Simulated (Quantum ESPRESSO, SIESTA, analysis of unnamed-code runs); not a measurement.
# CaF2 (Fm-3m):V_F, a ladder of methods on one cell (SIESTA), part 2 of 3

We place the charge-transition levels of V_F in CaF2 (Fm-3m) with atom-centred orbitals, then repeat the energies at other levels of method to see what holds. Model: a cell of 81 host atoms with 1 F taken out.

SIESTA 5.4.2; SIESTA numerical-orbital DFT, PBEsol, DZP basis, PseudoDojo 0.4.1 potentials converted to PSML; charged supercells in a uniform background, point-charge correction with alignment at far sites.

So far. Step 2 (Band edges): The gap at this level is 6.52 eV.

## (3) Relaxing each charge state

Level of this step: SIESTA numerical-orbital DFT, PBEsol, DZP basis, PseudoDojo 0.4.1 potentials converted to PSML; relaxation of all atoms of a defect supercell (SIESTA).

Each state starts from the atoms near the defect displaced at random, so that no symmetry of the ideal site is imposed. An odd electron count needs spin polarisation, and the total moment is held fixed to keep the state apart from its neighbours in spin. Basis functions without a nucleus stand at the vacant site, for electrons that may collect there. Charge 0 is shown in full.

Input file defect.fdf:

```
SystemName                      Ca27F53
SystemLabel                     defect
NumberOfSpecies                 3
NumberOfAtoms                   81
%block ChemicalSpeciesLabel
  1   20 Ca
  2    9 F
  3   -9 F_ghost
%endblock ChemicalSpeciesLabel
LatticeConstant                 1.0 Ang
%block LatticeVectors
     0.000474000     8.266131000     8.266131000
     8.266131000     0.000474000     8.266131000
     8.266131000     8.266131000     0.000474000
%endblock LatticeVectors
AtomicCoordinatesFormat         Fractional
%block AtomicCoordinatesAndAtomicSpecies
     0.000000000     0.000000000     0.000000000  1
     0.250000423     0.250000423     0.250000423  2
     0.083332910     0.083332910     0.083332910  2
     0.000000000     0.000000000     0.333333333  1
     0.247900686     0.250699304     0.587952796  2
     0.083332910     0.083332910     0.416666243  2
     0.000000000     0.000000000     0.666666667  1
     0.250000423     0.250000423     0.916667090  2
     0.083332910     0.083332910     0.749999577  2
     0.000000000     0.333333333     0.000000000  1
     0.249950270     0.583761821     0.254073523  2
     0.083332910     0.416666243     0.083332910  2
     0.000000000     0.333333333     0.333333333  1
     0.248802053     0.578940235     0.585801117  2
     0.080772597     0.413420444     0.418419893  2
     0.000000000     0.333333333     0.666666667  1
     0.250000423     0.583333757     0.916667090  2
     0.078186122     0.418317591     0.750951994  2
     0.000000000     0.666666667     0.000000000  1
     0.250000423     0.916667090     0.250000423  2
     0.083332910     0.749999577     0.083332910  2
     0.000000000     0.666666667     0.333333333  1
     0.250000423     0.916667090     0.583333757  2
     0.083626553     0.745442575     0.420621559  2
     0.000000000     0.666666667     0.666666667  1
     0.250000423     0.916667090     0.916667090  2
     0.083332910     0.749999577     0.749999577  2
     0.333333333     0.000000000     0.000000000  1
     0.583461294     0.245108514     0.251578577  2
     0.416666243     0.083332910     0.083332910  2
     0.333333333     0.000000000     0.333333333  1
     0.578985472     0.253438115     0.585440069  2
     0.411996339     0.085083333     0.416195230  2
     0.333333333     0.000000000     0.666666667  1
     0.583333757     0.250000423     0.916667090  2
     0.419021482     0.085059643     0.744817600  2
     0.333333333     0.333333333     0.000000000  1
     0.580428593     0.580315436     0.253827282  2
     0.417623390     0.419136676     0.085060959  2
     0.328785712     0.333464713     0.337293904  1
     0.583333757     0.583333757     0.583333757  2
     0.331495923     0.332270566     0.671850364  1
     0.583333757     0.583333757     0.916667090  2
     0.420528016     0.417360280     0.745395812  2
     0.333333333     0.666666667     0.000000000  1
     0.583333757     0.916667090     0.250000423  2
     0.412584457     0.753804152     0.081825764  2
     0.328215134     0.667770856     0.336088746  1
     0.583333757     0.916667090     0.583333757  2
     0.416914402     0.754477612     0.412673889  2
     0.333333333     0.666666667     0.666666667  1
     0.583333757     0.916667090     0.916667090  2
     0.416666243     0.749999577     0.749999577  2
     0.666666667     0.000000000     0.000000000  1
     0.916667090     0.250000423     0.250000423  2
     0.749999577     0.083332910     0.083332910  2
     0.666666667     0.000000000     0.333333333  1
     0.916667090     0.250000423     0.583333757  2
     0.748789870     0.078931006     0.419422995  2
     0.666666667     0.000000000     0.666666667  1
     0.916667090     0.250000423     0.916667090  2
     0.749999577     0.083332910     0.749999577  2
     0.666666667     0.333333333     0.000000000  1
     0.916667090     0.583333757     0.250000423  2
     0.752939286     0.418757939     0.083153007  2
     0.666486889     0.335666786     0.328462174  1
     0.916667090     0.583333757     0.583333757  2
     0.752943121     0.412022642     0.415948152  2
     0.666666667     0.333333333     0.666666667  1
     0.916667090     0.583333757     0.916667090  2
     0.749999577     0.416666243     0.749999577  2
     0.666666667     0.666666667     0.000000000  1
     0.916667090     0.916667090     0.250000423  2
     0.749999577     0.749999577     0.083332910  2
     0.666666667     0.666666667     0.333333333  1
     0.916667090     0.916667090     0.583333757  2
     0.749999577     0.749999577     0.416666243  2
     0.666666667     0.666666667     0.666666667  1
     0.916667090     0.916667090     0.916667090  2
     0.749999577     0.749999577     0.749999577  2
     0.416666243     0.416666243     0.416666243  3
%endblock AtomicCoordinatesAndAtomicSpecies
%block kgrid.MonkhorstPack
    1   0   0  0.25
    0   1   0  0.25
    0   0   1  0.25
%endblock kgrid.MonkhorstPack
XC.Functional                   GGA
XC.Authors                      PBEsol
PAO.BasisSize                   DZP
PAO.EnergyShift                 0.005 Ry
Mesh.Cutoff                     300 Ry
Spin                            polarized
%block DM.InitSpin
    29   0.200
    40   0.200
    42   0.200
    48   0.200
    66   0.200
%endblock DM.InitSpin
Spin.Fix                        true
Spin.Total                      1.0
OccupationFunction              FD
ElectronicTemperature           0.01 eV
MaxSCFIterations                150
SCF.MustConverge                true
SCF.Mixer.Method                Pulay
SCF.Mixer.Weight                0.1
SCF.Mixer.History               10
SCF.DM.Tolerance                3.0e-4
SCF.H.Tolerance                 3.0e-3 eV
WriteForces                     true
Charge.Mulliken                 end
SaveRho                         true
SaveElectrostaticPotential      true
Charge.Hirshfeld                end
Charge.Voronoi                  end
MD.TypeOfRun                    Broyden
MD.Steps                        90
MD.MaxForceTol                  0.04 eV/Ang
MD.MaxDispl                     0.15 Ang
WriteCoorStep                   true
AtomCoorFormatOut               Fractional
%block Geometry.Constraints
  atom [81]
%endblock Geometry.Constraints
```

Started as:

```bash
$ OMP_NUM_THREADS=1 siesta defect.fdf > defect.out
```

The program printed:

```text
Version         : 5.4.2

                           ***********************
                           *  WELCOME TO SIESTA  *
                           ***********************

[...]
reinit: Reading from file defect.fdf

reinit: -----------------------------------------------------------------------
reinit: System Name: Ca27F53
reinit: -----------------------------------------------------------------------
reinit: System Label: defect
reinit: -----------------------------------------------------------------------

[...]
initatom: Reading input for the pseudopotentials and atomic orbitals ----------
Species number:   1 Atomic number:   20 Label: Ca
Species number:   2 Atomic number:    9 Label: F
Species number:   3 Atomic number:   -9 Label: F_ghost (floating PAOs)

[... pseudopotential checks and orbital generation ...]

prinput: Basis input

PAO.BasisType split

%block ChemicalSpeciesLabel
    1   20 Ca                      # Species index, atomic number, species label
    2    9 F                       # Species index, atomic number, species label
    3   -9 F_ghost                 # Species index, atomic number, species label
%endblock ChemicalSpeciesLabel

%block PAO.Basis                 # Define Basis set
# WARNING: This information might be incomplete!
Ca                    4                    # Species label, number of l-shells
 n=3   0   1                         # n, l, Nzeta
   3.400
   1.000
 n=4   0   2                         # n, l, Nzeta
   9.113      6.702
   1.000      1.000
 n=3   1   1                         # n, l, Nzeta
   3.897
   1.000
 n=4   1   1                         # n, l, Nzeta
   9.113
   1.000
F                     2                    # Species label, number of l-shells
 n=2   0   2                         # n, l, Nzeta
   3.462      2.100
   1.000      1.000
 n=2   1   2 P   1                   # n, l, Nzeta, Polarization, NzetaPol
   4.300      2.583
   1.000      1.000
F_ghost               2                    # Species label, number of l-shells
 n=2   0   2                         # n, l, Nzeta
   3.462      2.100
   1.000      1.000
 n=2   1   2 P   1                   # n, l, Nzeta, Polarization, NzetaPol
   4.300      2.583
   1.000      1.000
%endblock PAO.Basis

prinput: ----------------------------------------------------------------------

coor:   Atomic-coordinates input format  =     Fractional

[...]
siesta: System type = bulk

initatomlists: Number of atoms, orbitals, and projectors:     81   945  1175

[... echo of the settings ...]

siesta: k-grid: Number of k-points = 1
siesta: k-points from Monkhorst-Pack grid
siesta: k-cutoff (effective) =     5.845 Ang
siesta: k-point supercell and displacements
siesta: k-grid:     1     0     0      0.250
siesta: k-grid:     0     1     0      0.250
siesta: k-grid:     0     0     1      0.250

diag: Algorithm                                     = D&C
diag: Absolute tolerance                            =  0.100E-15
diag: Orthogonalization factor                      =  0.100E-05

superc: Internal auxiliary supercell:     3 x     3 x     3  =      27
superc: Number of atoms, orbitals, and projectors:   2187  25515  31725

siesta: Constraint (1): pos
  [ 81 ]

                     ====================================
                        Begin Broyden opt. move =      0
                     ====================================

[...]
superc: Internal auxiliary supercell:     3 x     3 x     3  =      27
superc: Number of atoms, orbitals, and projectors:   2187  25515  31725

outcell: Unit cell vectors (Ang):
        0.000474    8.266131    8.266131
        8.266131    0.000474    8.266131
        8.266131    8.266131    0.000474

outcell: Cell vector modules (Ang)   :   11.690075   11.690075   11.690075
outcell: Cell angles (23,13,12) (deg):     59.9962     59.9962     59.9962
outcell: Cell volume (Ang**3)        :   1129.5345
[...]
Initializing Density Matrix...

[...]
DM filled with atomic data (user-defined):

InitMesh: MESH = 100 x 100 x 100 = 1000000
InitMesh: Mesh cutoff (required, used) =   300.000   303.343 Ry

[...]
iscf     Eharris(eV)        E_KS(eV)     FreeEng(eV)     dDmax     Ef_up Ef_dn(eV) dHmax(eV)
   scf:    1   -63836.512251   -63915.773122   -63915.773122  0.511614 -3.913849-11.665752  6.311938
[...]
scf:    2   -63941.075871   -63928.940994   -63928.940994  0.066117 -3.884868-11.088120  4.797511
[...]
scf:    3   -63953.958566   -63947.384050   -63947.384050  0.205133 -4.366468 -9.020952  2.648037
[...]
scf:    4   -63947.616185   -63947.507432   -63947.507432  0.012319 -3.753421 -9.582428  2.166338
[...]
scf:    5   -63947.720856   -63947.630591   -63947.630591  0.022275 -3.946755 -9.387129  0.559161
[...]
scf:    6   -63947.637077   -63947.634830   -63947.634830  0.004208 -3.955550 -9.305127  0.330926
[...]
scf:    7   -63947.634851   -63947.634863   -63947.634863  0.000830 -3.956966 -9.276535  0.241680
[...]
scf:    8   -63947.635624   -63947.635317   -63947.635317  0.001129 -3.934990 -9.223217  0.066436
[...]
scf:    9   -63947.635344   -63947.635338   -63947.635338  0.000297 -3.926410 -9.207198  0.010653
[...]
scf:   10   -63947.635348   -63947.635344   -63947.635344  0.000099 -3.927573 -9.206830  0.009342
[...]
scf:    4   -63947.820464   -63947.820462   -63947.820462  0.000146 -3.775189 -9.081346  0.004760
[...]
scf:    5   -63947.820462   -63947.820462   -63947.820462  0.000026 -3.775019 -9.081581  0.002531
     spin moment: {S} , |S| = {        0.0        0.0    1.00000 }     1.00000

SCF Convergence by DM+H criterion
[...]
SCF cycle converged after 5 iterations

[...]
siesta: E_KS(eV) =           -63947.8205

siesta: Atomic forces (eV/Ang):
     1   -0.004649   -0.000224   -0.008330
     2   -0.003379    0.007622   -0.022626
     3   -0.001829   -0.007146   -0.014470
     4    0.005996   -0.006464    0.009896
     5   -0.024301    0.001851    0.018335
     6    0.007155    0.008000   -0.010437
     7    0.006137   -0.004052   -0.005146
     8    0.005551    0.000309   -0.018584
     9    0.000533   -0.001497    0.007917
    10   -0.012064   -0.005142    0.008131
[...]
77    0.009002    0.002269   -0.004961
    78    0.002611    0.005042    0.001594
    79    0.004193   -0.010118    0.001319
    80   -0.008240    0.002969   -0.010589
    81   -0.000475   -0.000576   -0.002072
   Tot    0.018085   -0.001211   -0.005465
   Max    0.025849
   Res    0.007995    sqrt( Sum f_i^2 / 3N )
   Max    0.025849    constrained

Stress tensor Voigt[x,y,z,yz,xz,xy] (kbar):       -0.49       -0.46       -0.45       -0.07       -0.09       -0.16
[...]
outcoor: Relaxed atomic coordinates (fractional):
   -0.00011009   -0.00013163    0.00021501   1       1  Ca
    0.24937673    0.24996203    0.24914903   2       2  F
    0.08334405    0.08328894    0.08324274   2       3  F
   -0.00031501   -0.00036106    0.33366964   1       4  Ca
    0.25023235    0.25176823    0.58303166   2       5  F
    0.08324249    0.08335583    0.41655779   2       6  F
   -0.00003952   -0.00022041    0.66671225   1       7  Ca
    0.24944307    0.24980119    0.91843502   2       8  F
    0.08330993    0.08357068    0.74981063   2       9  F
   -0.00038689    0.33331734    0.00064412   1      10  Ca
    0.25045948    0.58189513    0.25264232   2      11  F
    0.08343644    0.41656032    0.08331537   2      12  F
   -0.00015096    0.33301121    0.33324410   1      13  Ca
    0.25104853    0.58163905    0.58258785   2      14  F
    0.08200826    0.41583922    0.41695416   2      15  F
   -0.00085423    0.33357662    0.66709795   1      16  Ca
[...]
0.00002994    0.66655959    0.00010905   1      19  Ca
[...]
-0.00051569    0.66604309    0.33430650   1      22  Ca
[...]
-0.00064007    0.66645938    0.66711873   1      25  Ca
[...]
0.33311356    0.00038566   -0.00003022   1      28  Ca
[...]
0.67165341    0.33109819    0.33178044   1      66  Ca
[...]
0.66631296    0.33378313    0.66635011   1      69  Ca
[...]
0.66584690    0.66664461    0.00057606   1      72  Ca
[...]
0.74905901    0.74940617    0.08416952   2      74  F
    0.66617431    0.66615048    0.33362043   1      75  Ca
    0.91636814    0.91666205    0.58387372   2      76  F
    0.74976146    0.74970008    0.41658804   2      77  F
    0.66626190    0.66666085    0.66678620   1      78  Ca
    0.91662402    0.91632329    0.91686581   2      79  F
    0.74940917    0.75025806    0.75020107   2      80  F
    0.41666624    0.41666624    0.41666624   3      81  F_ghost

[...]
siesta: Final energy (eV):
siesta:  Band Struct. =  -13659.092982
siesta:       Kinetic =   33117.764268
siesta:       Hartree =   16721.521569
[...]
siesta:         Exch. =  -12325.733355
siesta:         Corr. =    -901.668993
[...]
siesta:   Exch.-corr. =  -13227.402348
siesta:  Ion-electron =  -66183.942035
siesta:       Ion-ion =  -34375.761915
[...]
siesta:         Total =  -63947.820462
siesta:      Fermi_up =      -3.775019
siesta:      Fermi_dn =      -9.081581

siesta: Stress tensor (static) (eV/Ang**3):
siesta:    -0.000306   -0.000098   -0.000059
siesta:    -0.000098   -0.000284   -0.000045
siesta:    -0.000059   -0.000045   -0.000282

siesta: Cell volume =       1129.534472 Ang**3

siesta: Pressure (static):
siesta:                Solid            Molecule  Units
siesta:           0.00000316          0.00000250  Ry/Bohr**3
siesta:           0.00029047          0.00022914  eV/Ang**3
siesta:           0.46538243          0.36712741  kBar

[...]
mulliken: Qtot =      321.000

[...]
mulliken: Qtot =      320.000

Mulliken Atomic Populations:
Atom #   charge [q] valence [e]      Sz [e]  Species
     1     1.290250    8.709750    0.005864  Ca
     2    -0.654138    7.654138    0.000565  F
     3    -0.647388    7.647388   -0.000163  F
     4     1.281815    8.718185    0.016659  Ca
     5    -0.628916    7.628916    0.004669  F
     6    -0.647961    7.647961   -0.000074  F
     7     1.290177    8.709823    0.006085  Ca
     8    -0.654307    7.654307    0.000374  F
     9    -0.646729    7.646729    0.000252  F
    10     1.281378    8.718622    0.016778  Ca
    11    -0.628889    7.628889    0.004654  F
    12    -0.647807    7.647807   -0.000074  F
    13     1.284602    8.715398    0.013561  Ca
    14    -0.629147    7.629147    0.004743  F
    15    -0.648302    7.648302    0.000369  F
    16     1.305111    8.694889   -0.012381  Ca
[...]
19     1.290282    8.709718    0.006013  Ca
[...]
22     1.305091    8.694909   -0.012367  Ca
[...]
25     1.309589    8.690411   -0.017536  Ca
[...]
28     1.281511    8.718489    0.016720  Ca
[...]
66     1.124689    8.875311    0.237614  Ca
[...]
69     1.304815    8.695185   -0.012258  Ca
[...]
72     1.309014    8.690986   -0.017248  Ca
[...]
74    -0.646651    7.646651    0.000232  F
    75     1.304725    8.695275   -0.012018  Ca
    76    -0.647379    7.647379   -0.000075  F
    77    -0.647892    7.647892   -0.000001  F
    78     1.275189    8.724811    0.021152  Ca
    79    -0.647066    7.647066   -0.000080  F
    80    -0.647402    7.647402   -0.000126  F
    81     6.916126    0.083874    0.062159  F_ghost
 Total     7.000000                1.000000

[...]
Job completed
```

The steps and moves of this run count from the displaced start.

Step by step:

```csv
step,energy less that of the first step (eV),largest force (eV/Å)
0,0.0000,0.6931
1,-0.0548,0.5318
2,-0.1544,0.1561
3,-0.1743,0.0939
4,-0.1790,0.0677
5,-0.1852,0.0305
```

The atoms that moved most (Å):

| atom | dx | dy | dz | length |
| --- | --- | --- | --- | --- |
| Ca66 | -0.010 | 0.070 | 0.005 | 0.071 |
| F36 | 0.035 | 0.031 | -0.043 | 0.063 |
| F44 | 0.043 | 0.017 | -0.042 | 0.063 |
| Ca40 | -0.056 | -0.024 | 0.000 | 0.061 |
| F29 | 0.049 | -0.012 | 0.033 | 0.060 |
| Ca48 | 0.005 | -0.013 | 0.056 | 0.058 |
| F24 | 0.020 | -0.041 | 0.033 | 0.057 |
| F39 | -0.033 | -0.026 | -0.034 | 0.054 |

Neighbours of the ideal centre at the end:

```
atom  distance (Å)
Ca66         2.434
Ca40         2.437
Ca48         2.440
Ca42         2.444
 F38         2.719
 F32         2.728
 F11         2.730
 F29         2.734
 F14         2.735
  F5         2.739
```

Energies on the run's own zero. States near gap, by row:

```csv
spin,k,band,energy (eV),filled by count
up,0,317,-9.843,1
up,0,318,-9.811,1
up,0,319,-9.81,1
up,0,320,-9.809,1
up,0,321,-4.308,1
up,0,322,-2.678,0
up,0,323,-1.652,0
up,0,324,-1.24,0
up,0,325,-1.239,0
down,0,316,-9.841,1
down,0,317,-9.84,1
down,0,318,-9.809,1
down,0,319,-9.808,1
down,0,320,-9.808,1
down,0,321,-3.408,0
down,0,322,-2.333,0
down,0,323,-1.556,0
down,0,324,-1.103,0
```

Spin density in the ac plane at fractional y = 0.417, through the centre, with atoms of F within 0.45 Å of it.

Values in e/Å³, 13 rows by 16 columns, each cell a mean:
```
0.000 0.000 0.000 0.000 0.000 0.000 0.000 0.000 0.000 0.000 0.000 0.000 0.000 0.000 0.000 0.000
0.000 0.000 0.000 0.000 0.000 0.000 0.000 0.000 0.000 0.000 0.000 0.000 0.000 0.000 0.000 0.000
0.000 0.000 0.000 0.000 0.000 0.000 0.000 0.000 0.000 0.000 0.000 0.000 0.000 0.000 0.000 0.000
0.000 0.003 0.001 0.000 0.000 0.000 0.003 0.001 0.000 0.000 0.000 0.000 0.000 0.000 0.000 0.000
0.000 0.000 0.001 0.002 0.001 0.001 0.002 0.001 0.000 0.000 0.000 0.000 0.000 0.000 0.000 0.000
0.000 0.001 0.002 0.007 0.011 0.012 0.013 0.008 0.003 0.001 0.000 0.000 0.000 0.000 0.000 0.000
0.000 0.000 0.002 0.007 0.020 0.041 0.047 0.030 0.012 0.004 0.001 0.000 0.000 0.000 0.000 0.000
0.000 0.003 0.001 0.004 0.013 0.039 0.063 0.057 0.028 0.008 0.002 0.003 0.001 0.000 0.000 0.000
0.000 0.000 0.000 0.001 0.001 0.010 0.035 0.046 0.030 0.006 0.001 0.000 0.000 0.000 0.000 0.000
0.000 0.000 0.000 0.000 0.000 0.001 0.008 0.016 0.016 0.008 0.001 0.001 0.000 0.000 0.000 0.000
0.000 0.000 0.000 0.000 0.000 0.000 0.001 0.004 0.005 0.004 0.002 0.000 0.000 0.000 0.000 0.000
0.000 0.000 0.000 0.000 0.000 0.000 0.003 0.001 0.001 0.001 0.000 0.003 0.001 0.000 0.000 0.000
0.000 0.000 0.000 0.000 0.000 0.000 0.000 0.000 0.000 0.000 0.000 0.000 0.000 0.000 0.000 0.000
```
Columns run along a (11.7 Å), rows up along c (11.7 Å). Atoms in or near the plane, at fractional coordinates: F at (0.08, 0.08), F at (0.08, 0.42), F at (0.08, 0.75), F at (0.42, 0.08), F at (0.42, 0.75), F at (0.75, 0.08), F at (0.75, 0.42), F at (0.75, 0.75).

[end of part 2 of 3]

[Logs are printed without paths, hosts, clocks, repeated set-up lines and the standing remarks that a program may print on its own settings, such as how far it seeks lower states.]

[Hosts, paths, dates, database ids (printed as entryN), source tags and the programs' standing remarks are cut or masked in the printed files.]

[For some hosts the program warned that the k-mesh of the response run may be too coarse for force constants and the static dielectric constant; such warnings are not shown here.]

[Charge tables in the logs are Mulliken or Hirshfeld populations, whose sizes and signs can differ; where basis functions stand at a vacancy, SIESTA counts their charge against the missing atom's valence.]

[In relaxation paths of CP2K, step 0 can be the structure after the first move, since the trajectory file begins there, and the last row can be the final structure solved once more.]

[This study's Quantum ESPRESSO runs used version 7.5.]
